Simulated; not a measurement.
# V_Zn-H2 in ZnO (P6_3mc), charge 0, part 2 of 2

How does the lattice of ZnO (P6_3mc) respond to V_Zn-H2 at charge 0, and which states lie at the filling edge? The model is a cell of 72 host atoms with 1 Zn taken out and 2 H put in.

Plane-wave PAW DFT, r2SCAN; relaxation and single points of a defect supercell.

So far. Step 2 (Relaxation, r2SCAN): Neighbours of the added atoms: H72: O42 0.97, H73 1.92, O39 2.39 Å; H73: O11 0.97, H72 1.92, O39 2.37 Å.

**3. Levels and charges at this geometry**

Level of this step: plane-wave PAW DFT, r2SCAN; single point of a neutral defect supercell on the structure relaxed with r2SCAN; PAW set soft_1.

The relaxed structure is kept and the sampling changed to a 2×2×2 shifted mesh. This run also reports how far each state near the gap is spread, and the spin density at the nuclei.

The sampling is now a 2×2×2 shifted mesh.

q0_M2.point/input.yaml

```yaml
crystal:
  checkpoint: "../q0_M2.relax.run"
  host: checkpoint
basis:
  ecutwfc: 500
  xc_grid: 2
hamiltonian:
  xc: r2scan
  pseudopotentials: { kind: paw, paw: { folder: soft_1 } }
kpoints:
  mp_grid: { grid: [2, 2, 2], shift: [0.5, 0.5, 0.5] }
magnetization:
  spin_polarized: true
  initial_magnetization: 2
  spin_locking: { lock_magnetization: hard }
scf:
  occupations: { method: fermi_dirac, width: 0.01 }
  max_iter: 100
output:
  forces: true
  eigenvalues: true
  charged_corrections:
    epsilon: [5.3, 5.3, 5.34]
    static_epsilon: [10.07, 10.07, 10.93]
    defect_position: [0.444444, 0.555556, 0.500209]
  eigenstates: { localisation: true }
  populations: true
  efg: {}
  band_densities: [{ bands: [v1, v1] }, { bands: [c1, c1] }]
  write_density: true
  write_potential: true
  volumetric_format: npy
checkpoint:
  read: "../q0_M2.relax.run"
  write: "../q0_M2.point.run"
  compress: false
  write_wavefunctions: false
  write_every: 100000
```

Command:

```sh
$ dft run input.yaml --threads 4 --pin off --max-ram 15073MiB --backend cpu --events-out ev --progress --plain --runs-dir out
```

Numbers of over 12 decimals in the logs are rounded to 6 here.

The log of the run:

```text
[...]
crystal.checkpoint: the structure is that of <dir>, a `relax` run, at its step 6: its result, under r2scan at a charge of 0 e; 73 atoms read, 0 with a starting moment; crystal.structure_sha256 for this input is
[...]
Crystal: 73 atoms, lattice volume = 850.248 Å³
Basis set: ecut = 500 eV, 21561 PW (Γ), exchange–correlation on 144×144×160 points (8 copies of the dense FFT grid, shifted against one another)
Bands: 393, of which v1, the nominal top of the filled ones, is band 319 counted from 1 (318 counted from 0)
Symmetry: 1 space group operations
[...]
k-points: 4 of 8 (time reversal used)
[...]
Stability of the state it starts from, as read at its close in the collinear treatment: not read, because the mixer in use, unlike msr1, does not test its closes by its own steps (another_mixer); its run was given moments
Starting moments: Σ|m| = 2 μB on 73 of 73 sites; this step starts from the density that it was given
[...]
SCF iter  12: F=-136920.359011 eV  HF=-136920.359011 eV  |F-HF|=1.10e-8  |Δ(HF+E_count)|=   6.75e-8  Δρ=1.41e-6 (↑1.41e-6 ↓1.30e-6)  dr2=4.59e-8  dr2_τ=2.33e-10  dr2_m=2.55e-10  M=2.000 μB ∫|m|=2.010 μB  ethr=1.57e-11  ⟨swp⟩=9.5  Hψ=21266  notcnv=0
SCF 1 converged in 12 iterations: F = -136920.359011 eV  dr2 = 4.59e-8
[...]
this state was not tested for a lower state beside it, because the mixer in use, unlike msr1, does not test its closes by its own steps (another_mixer; see scf.mixing.algorithm and scf.lower_state_search)
SCF converged after 12 iterations
Magnetization: 2.0000 μB (320.0000 up, 318.0000 down)
Absolute magnetization: 2.0127 μB (∫|ρ↑−ρ↓|, with the PAW one-centre terms)
[...]
Per-site moments (μB) at R_I (Å): [(0.00773267, 0.811708), (0.00884669, 0.810674), (0.025286, 0.803249), [... 70 left out ...]
Free energy (F): -136920.359011 eV
[...]
Internal energy: -136920.354486 eV  (E = F + TS)
E sigma→0 (E₀):  -136920.356749 eV
Entropy (-TS):   -0.004525 eV (-0.062 meV/atom)
Fermi energy:    7.927453 (↑ 9.677295, ↓ 6.560139) eV
[...]
--- Forces (eV/Å), atoms counted from 1 ---
  atom   1  Zn     0.00401369     0.02445714    -0.00196546
  atom   2  Zn    -0.00826727     0.02573142     0.00240839
  [... 8 atoms left out ...]
  atom  11  O     -0.02894468    -0.01671719     0.00009305
  [... 1 atom left out ...]
  atom  13  Zn     0.04050727     0.04963682     0.01151507
  [... 19 atoms left out ...]
  atom  33  Zn     0.02771228    -0.00079650     0.06403766
  [... 1 atom left out ...]
  atom  35  O     -0.00417810    -0.02809585    -0.03082904
  [... 1 atom left out ...]
  atom  37  Zn    -0.04000751     0.02379347    -0.04845867
  [... 1 atom left out ...]
  atom  39  O      0.00534018     0.04104990     0.04248092
  [... 2 atoms left out ...]
  atom  42  O      0.00019560     0.03357379     0.00342108
  [... 1 atom left out ...]
  atom  44  Zn    -0.02797914    -0.08028995    -0.00085919
  [... 27 atoms left out ...]
  atom  72  H      0.00957661    -0.00212591     0.01104431
  atom  73  H      0.01895181    -0.00188068     0.00832089
  max |Σ_I F_I| component: 8.46e-3 eV/Å
--- PAW observables at the nuclei: V_zz in 10²¹ V/m², potentials from the cell's mean, atoms counted from 1 ---
  [... 20 lines on atoms farther from the defect left out ...]
  atom  11  O  V_zz =    +9.759848   η = 0.0161   by run symmetry: allowed
            electrostatic potential = -622.578066 V   contact ρ = 2154.782106 e/Å³   contact ρ_s (e/Å³): all electrons +0.394019, valence +0.390607
  [... 2 lines on atoms farther from the defect left out ...]
  atom  13  Zn V_zz =    -2.212857   η = 0.3762   by run symmetry: allowed
[...]
atom  33  Zn V_zz =    -2.142652   η = 0.4698   by run symmetry: allowed
[...]
atom  35  O  V_zz =    -2.830720   η = 0.1462   by run symmetry: allowed
[...]
atom  37  Zn V_zz =    -3.236208   η = 0.3771   by run symmetry: allowed
[...]
atom  39  O  V_zz =    -3.680643   η = 0.1919   by run symmetry: allowed
[...]
atom  42  O  V_zz =    +9.775238   η = 0.0150   by run symmetry: allowed
[...]
atom  44  Zn V_zz =    -2.258825   η = 0.3678   by run symmetry: allowed
[...]
atom  72  H  V_zz =    +3.906583   η = 0.0384   by run symmetry: allowed
[...]
atom  73  H  V_zz =    +3.905868   η = 0.0386   by run symmetry: allowed
[...]
--- Band table (eV; the first three rows and the last of 8) ---
[...]
[... further k-points left out ...]
--- Löwdin populations: 73 sites ---
  site symbol       q [e]    m [muB]
     0     Zn     10.5304     0.0205
     1     Zn     10.5300     0.0207
  [... 8 atoms left out ...]
    10      O      7.0358     0.0100
  [... 1 atom left out ...]
    12     Zn     10.5205     0.0217
  [... 19 atoms left out ...]
    32     Zn     10.5192     0.0225
  [... 1 atom left out ...]
    34      O      7.2505     0.1106
  [... 1 atom left out ...]
    36     Zn     10.5208     0.0211
  [... 1 atom left out ...]
    38      O      7.2503     0.0973
  [... 2 atoms left out ...]
    41      O      7.0357     0.0100
  [... 1 atom left out ...]
    43     Zn     10.5224     0.0216
  [... 27 atoms left out ...]
    71      H      0.6184     0.0032
    72      H      0.6186     0.0032
  spilling = 0.009149 (of n_electrons = 638.000000)
--- Band densities, each state counted as filled ---
  window                                       electrons  max residual (eV)  cut levels
  bands: [v1, v1]                    1.000000 + 1.000000             4.7e-5           0
  bands: [c1, c1]                    1.000000 + 1.000000             1.9e-4           0
```

Elapsed: 8.1 min, on 4 threads of Arm Neoverse V2, shared host; peak memory 8.2 GiB.

Under r2SCAN at a 2×2×2 shifted mesh the largest force component on this structure is 0.08 eV/Å.

States next to the filling edge at the first k-point, on the run's own zero (eigenstates.tsv). The participation number counts the atoms that a state is spread over, of 73; bands count from 0.

| spin | band | energy (eV) | occupation | participation | largest share on | share |
| --- | --- | --- | --- | --- | --- | --- |
| down | 313 | 6.274 | 1.00 | 48.9 | O39 | 0.06 |
| down | 314 | 6.290 | 1.00 | 52.1 | O35 | 0.05 |
| down | 315 | 6.313 | 1.00 | 47.7 | O35 | 0.05 |
| down | 316 | 6.361 | 1.00 | 42.4 | O35 | 0.08 |
| down | 317 | 6.473 | 1.00 | 44.6 | O39 | 0.07 |
| down | 318 | 6.559 | 0.53 | 23.5 | O35 | 0.14 |
| down | 319 | 9.360 | 0.00 | 71.4 | O50 | 0.02 |
| down | 320 | 10.226 | 0.00 | 58.9 | O43 | 0.02 |
| down | 321 | 10.264 | 0.00 | 59.5 | Zn34 | 0.03 |
| down | 322 | 10.525 | 0.00 | 69.7 | O4 | 0.02 |
| down | 323 | 11.140 | 0.00 | 57.0 | O43 | 0.03 |
| up | 314 | 6.231 | 1.00 | 49.2 | O35 | 0.05 |
| up | 315 | 6.249 | 1.00 | 53.7 | O35 | 0.04 |
| up | 316 | 6.276 | 1.00 | 45.5 | O35 | 0.07 |
| up | 317 | 6.402 | 1.00 | 40.9 | O39 | 0.07 |
| up | 318 | 6.457 | 1.00 | 52.8 | O39 | 0.05 |
| up | 319 | 9.295 | 1.00 | 71.5 | O50 | 0.02 |
| up | 320 | 10.164 | 0.00 | 59.1 | O43 | 0.02 |
| up | 321 | 10.202 | 0.00 | 59.7 | Zn34 | 0.03 |
| up | 322 | 10.464 | 0.00 | 69.7 | O4 | 0.02 |
| up | 323 | 11.082 | 0.00 | 57.1 | O16 | 0.03 |
| up | 324 | 11.129 | 0.00 | 58.5 | O66 | 0.03 |

Valence electrons by atom (Löwdin), nearest atoms first, with the excess over far atoms of the same element, which can also hold differences between inequivalent host sites (the log counts sites from 0):

| atom | distance from the centre (Å) | electrons | excess |
| --- | --- | --- | --- |
| H72 | 1.05 | 0.618 | - |
| H73 | 1.06 | 0.619 | - |
| O39 | 1.93 | 7.250 | -0.059 |
| O35 | 1.97 | 7.250 | -0.058 |
| O42 | 2.00 | 7.036 | -0.273 |
| O11 | 2.00 | 7.036 | -0.273 |
| Zn37 | 3.09 | 10.521 | -0.008 |
| Zn44 | 3.16 | 10.522 | -0.007 |

The largest moments in the atoms' spheres: O35 0.09, O39 0.08, O63 0.04, O32 0.04, O38 0.04, O59 0.04 μB.

Contact couplings A = (2/3) μ0 ge μB gN μN ρs / (2S h), for each element's most abundant magnetic isotope:

| atom | isotope | distance from the centre (Å) | contact spin density (e/Å³) | A (MHz) |
| --- | --- | --- | --- | --- |
| O50 | 17O | 4.98 | 0.526 | -23.6 |
| O24 | 17O | 5.93 | 0.509 | -22.8 |
| O20 | 17O | 6.46 | 0.502 | -22.5 |
| O43 | 17O | 4.56 | 0.493 | -22.2 |
| O67 | 17O | 4.58 | 0.493 | -22.1 |
| O54 | 17O | 6.75 | 0.492 | -22.1 |
| O4 | 17O | 4.57 | 0.490 | -22.0 |
| O71 | 17O | 3.80 | 0.488 | -21.9 |
| O3 | 17O | 3.80 | 0.488 | -21.9 |
| O19 | 17O | 3.75 | 0.487 | -21.9 |

Spin density in the ac plane at fractional y = 0.556, through the centre, with atoms of Zn and O within 0.45 Å of it.

Values in units of 1e-2 e/Å³, 13 rows by 16 columns, each cell a mean:
```
0.0 0.5 0.3 0.0 0.1 0.1 0.3 0.8 0.1 0.1 0.1 0.1 1.0 0.2 0.0 0.1
0.1 0.1 0.1 0.1 0.1 0.0 0.1 0.1 0.1 0.1 0.1 0.1 0.1 0.1 0.1 0.1
0.1 0.1 0.0 0.1 0.1 0.0 0.2 0.2 0.0 0.1 0.1 0.1 0.1 0.0 0.1 0.2
0.3 2.6 1.9 0.1 0.0 0.2 5.2 5.9 0.4 0.1 0.1 1.0 3.7 1.2 0.1 0.1
0.2 1.3 1.3 0.1 0.0 0.1 2.2 7.2 1.1 0.0 0.0 0.4 2.3 1.2 0.1 0.1
0.1 0.1 0.1 0.1 0.1 0.1 0.1 0.2 0.1 0.0 0.0 0.1 0.3 0.2 0.1 0.1
0.1 0.7 0.4 0.1 0.0 0.1 0.1 0.1 0.1 0.3 0.1 0.5 3.4 0.7 0.1 0.1
0.0 0.1 0.1 0.1 0.0 0.0 0.1 0.1 0.1 0.2 0.1 0.0 0.2 0.1 0.0 0.1
0.1 0.1 0.1 0.1 0.1 0.1 0.1 0.1 0.1 0.1 0.0 0.0 0.1 0.1 0.1 0.1
0.1 0.6 0.3 0.1 0.2 0.1 0.3 0.3 0.1 0.1 0.1 0.3 0.9 0.1 0.1 0.2
0.2 2.6 2.5 0.2 0.1 0.1 1.5 3.2 0.5 0.1 0.1 1.0 4.9 1.8 0.1 0.1
0.1 0.1 0.2 0.1 0.1 0.1 0.1 0.3 0.1 0.1 0.1 0.1 0.4 0.3 0.1 0.1
0.1 0.9 0.9 0.1 0.1 0.1 0.5 1.2 0.2 0.1 0.1 0.2 1.7 0.5 0.1 0.1
```
Columns run along a (9.7 Å), rows up along c (10.4 Å). Atoms in or near the plane, at fractional coordinates: Zn at (0.11, 0.00), O at (0.11, 0.19), Zn at (0.11, 0.50), O at (0.11, 0.69), Zn at (0.44, 0.00), O at (0.44, 0.19), O at (0.44, 0.69), Zn at (0.78, 0.00), O at (0.78, 0.19), Zn at (0.77, 0.50), O at (0.78, 0.69).

Electrostatic potential energy in the ac plane at fractional y = 0.556, through the centre, with atoms of Zn and O within 0.45 Å of it. With pseudopotentials it is smooth inside the atoms' cores, unlike the true potential.

Values in eV, 13 rows by 16 columns, each cell a mean:
```
  0 -31 -28   3  10   6 -24 -36  -8   9   9 -12 -35 -17   8  10
 10   8   9  11  11  11   9   7  10  11  11  10   8   9  11  11
  9  10  10   9   5   8  11  11  10   5   7  10  11  10   7   5
  5 -22 -18   7   2   6 -11 -21   3   1   4  -2 -25  -7   6   3
  8 -14 -10  10  10  11  -8 -17   7  10  10   2 -19  -2  10  10
  2 -22 -16   6  11  11  12  12  12  12  10  -4 -21  -5   9  10
 -9 -46 -40   0  10   9   8  11  12  12   8 -26 -48 -28   7  10
  7  -4  -2   9  10  10  10  11  12  12  11   3  -9   2  10  11
 10  11  11  10   9  10  11  12  11   9   9  11  11  11  10   9
  8  -1   0   7   2   6   4  -1   7   2   4   7  -3   5   5   1
  6 -29 -26   7   7   8 -17 -33  -1   8   9  -5 -33 -12   8   8
  9  -1   0  10  11  10   3  -3   8  11  11   7  -4   5  11  11
 -4 -41 -37   0  10   5 -29 -41 -12   9   9 -19 -43 -25   7  10
```
Columns run along a (9.7 Å; values clipped at the 3rd and 97th percentile), rows up along c (10.4 Å). Atoms in or near the plane, at fractional coordinates: Zn at (0.11, 0.00), O at (0.11, 0.19), Zn at (0.11, 0.50), O at (0.11, 0.69), Zn at (0.44, 0.00), O at (0.44, 0.19), O at (0.44, 0.69), Zn at (0.78, 0.00), O at (0.78, 0.19), Zn at (0.77, 0.50), O at (0.78, 0.69).

Valence density in the ac plane at fractional y = 0.556, through the centre, with atoms of Zn and O within 0.45 Å of it. It is the smooth field of the valence electrons, not physical close to the nuclei.

Ten steps, logarithmic in the rise over the least value, from '0' (0 e/Å³) to '9' (28 e/Å³), each cell a mean:
```
137852111137962111147852111
112321111113321111112321111
000000011000000011000000011
000000000000000000000000000
000000000000000000000000010
123321111112321111113321111
135652111235642111135642111
146652101246652101146752100
124431000134531000124531000
012210000011110000012210000
135631000000000000125531000
159962000000000000159962101
147851111100000111148852111
112211111000000111113321111
000000000000000011000000011
000000000000000000000000000
000000000000000010000000010
113321111112321111112321111
135652111135642111135642111
146652100146753100146752100
124431000124532000124431000
012211000012221000012211000
024531000024531000124531000
148972100138972100148962100
```
Columns run along a (9.7 Å), rows up along c (10.4 Å). Atoms in or near the plane, at fractional coordinates: Zn at (0.11, 0.00), O at (0.11, 0.19), Zn at (0.11, 0.50), O at (0.11, 0.69), Zn at (0.44, 0.00), O at (0.44, 0.19), O at (0.44, 0.69), Zn at (0.78, 0.00), O at (0.78, 0.19), Zn at (0.77, 0.50), O at (0.78, 0.69).

From the caveats of place-levels on the r2SCAN run of this state at a 2×2×2 shifted mesh, each cut to its opening words:

- charge 0 (2 μB): its moments are held at its close (magnetization.spin_locking), by a field of 1.367 eV a Bohr magneton, and its energy and levels are of the state that this [...]
- charge 0 (2 μB): flagged: stability check not made

**4. Summary of results**

| Item | Value |
| --- | --- |
| charge | 0 |
| total moment | 2.00 μB, locked in the input |
| energy over the lowest state of this charge, uncorrected | 2.41 eV |
| energy gained in the first finished relaxation of this state as set up | 1.50 eV, from the start as set up |
| largest displacement from the places given at the start | 0.21 Å |
| atoms nearest to the centre | H 1.05, H 1.06, O 1.93, O 1.97, O 2.00, O 2.00 Å |
| states at the filling edge | filled in part |
| largest moment in an atom's sphere | 0.09 μB on O35 |

What this shows: At charge 0 the cell relaxes by 1.50 eV from its start (a figure that depends in part on that start) in its first finished relaxation; after the last one (r2SCAN) atoms stand up to 0.21 Å from the places given at the start. place-levels (r2SCAN) holds charge 0 at 0 μB (lowest) and 2 μB (2.41 eV over the lowest), and puts (+1/0) at 0.00 eV (with band filling) above the valence top, with a gap of 1.23 eV. Another run of this charge, with another spin or start, lies 2.41 eV lower under r2SCAN at a 2×2×2 shifted mesh, so this is not the ground state. The energy fell by 1.497 eV from the randomly displaced start; against the sites as typed, H73 ends farthest off, by 0.21 Å, once the mean shift is taken out. Under r2SCAN at a 2×2×2 shifted mesh, some levels at the filling edge are filled in part, under a smearing of 0.01 eV. Under r2SCAN the spin or a carrier reads as spread out; as far as it is, those hyperfine couplings shrink as the cell grows and aren't those of a centre alone. Limits: r2SCAN makes the gap too small and tends to spread out bound carriers.

[Logs are printed without paths, hosts, clocks, repeated set-up lines and the standing remarks that a program may print on its own settings, such as how far it seeks lower states.]

[Hosts, paths, dates, database ids (printed as entryN), source tags and the programs' standing remarks are cut or masked in the printed files.]

[A defect's name tells the site on which it was built; relaxed atoms can leave that site.]

[For some hosts the program warned that the k-mesh of the response run may be too coarse for force constants and the static dielectric constant; such warnings are not shown here.]
